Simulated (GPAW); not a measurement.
An input for GPAW 26.7.0 (Ga2AsP (R3m)):

```python
import json
import numpy as np
from gpaw.mpi import world
from ase import Atoms
from gpaw import GPAW, PW, FermiDirac

atoms = Atoms(['Ga', 'Ga', 'P', 'As'],
    cell=[[1.9651094380, 1.1345564630, 6.4172648725],
      [-1.9651094380, 1.1345564630, 6.4172648725],
      [0.0000000000, -2.2691129261, 6.4172648725]],
    scaled_positions=[[0.9975557000, 0.9975557000, 0.9975557000],
      [0.5024910400, 0.5024910400, 0.5024910400],
      [0.6250000000, 0.6250000000, 0.6250000000],
      [0.1249334700, 0.1249334700, 0.1249334700]],
    pbc=(True, True, True))
calc = GPAW(mode=PW(450),
    xc='LDA',
    kpts={'size': (8, 8, 8), 'gamma': True},
    occupations=FermiDirac(0.001),
    nbands=-8,
    convergence={'density': 1e-6, 'bands': -3},
    maxiter=100,
    txt='gs.txt')
atoms.calc = calc
res = {'energy': atoms.get_potential_energy()}
kpts = calc.get_ibz_k_points()
res['kpts'] = kpts
res['eigenvalues'] = [calc.get_eigenvalues(kpt=k) for k in range(len(kpts))]
res['n_electrons'] = calc.get_number_of_electrons()
calc.write('gs.gpw')

if world.rank == 0:
    with open('result.json', 'w') as f:
        json.dump(res, f, default=lambda x: x.tolist())
```

```sh
mpirun -n 4 gpaw python run.py
```

How long will it take on 4 MPI ranks of Arm Neoverse V2, shared host, and how much memory?

It took 20 s; on shared hardware allow 10 s to 41 s. Peak host memory was 0.85 GiB.

[Paths, hosts, dates, memory and timing lines, banners, echoed tables and standing remarks are left out of the program output.]

[Logs are printed without paths, hosts, clocks, repeated set-up lines and the standing remarks that a program may print on its own settings, such as how far it seeks lower states.]

[Runs of the session that timed out or met a known fault of the program may be left out.]

[Hosts, paths, dates, database ids (printed as entryN), source tags and the programs' standing remarks are cut or masked in the printed files.]
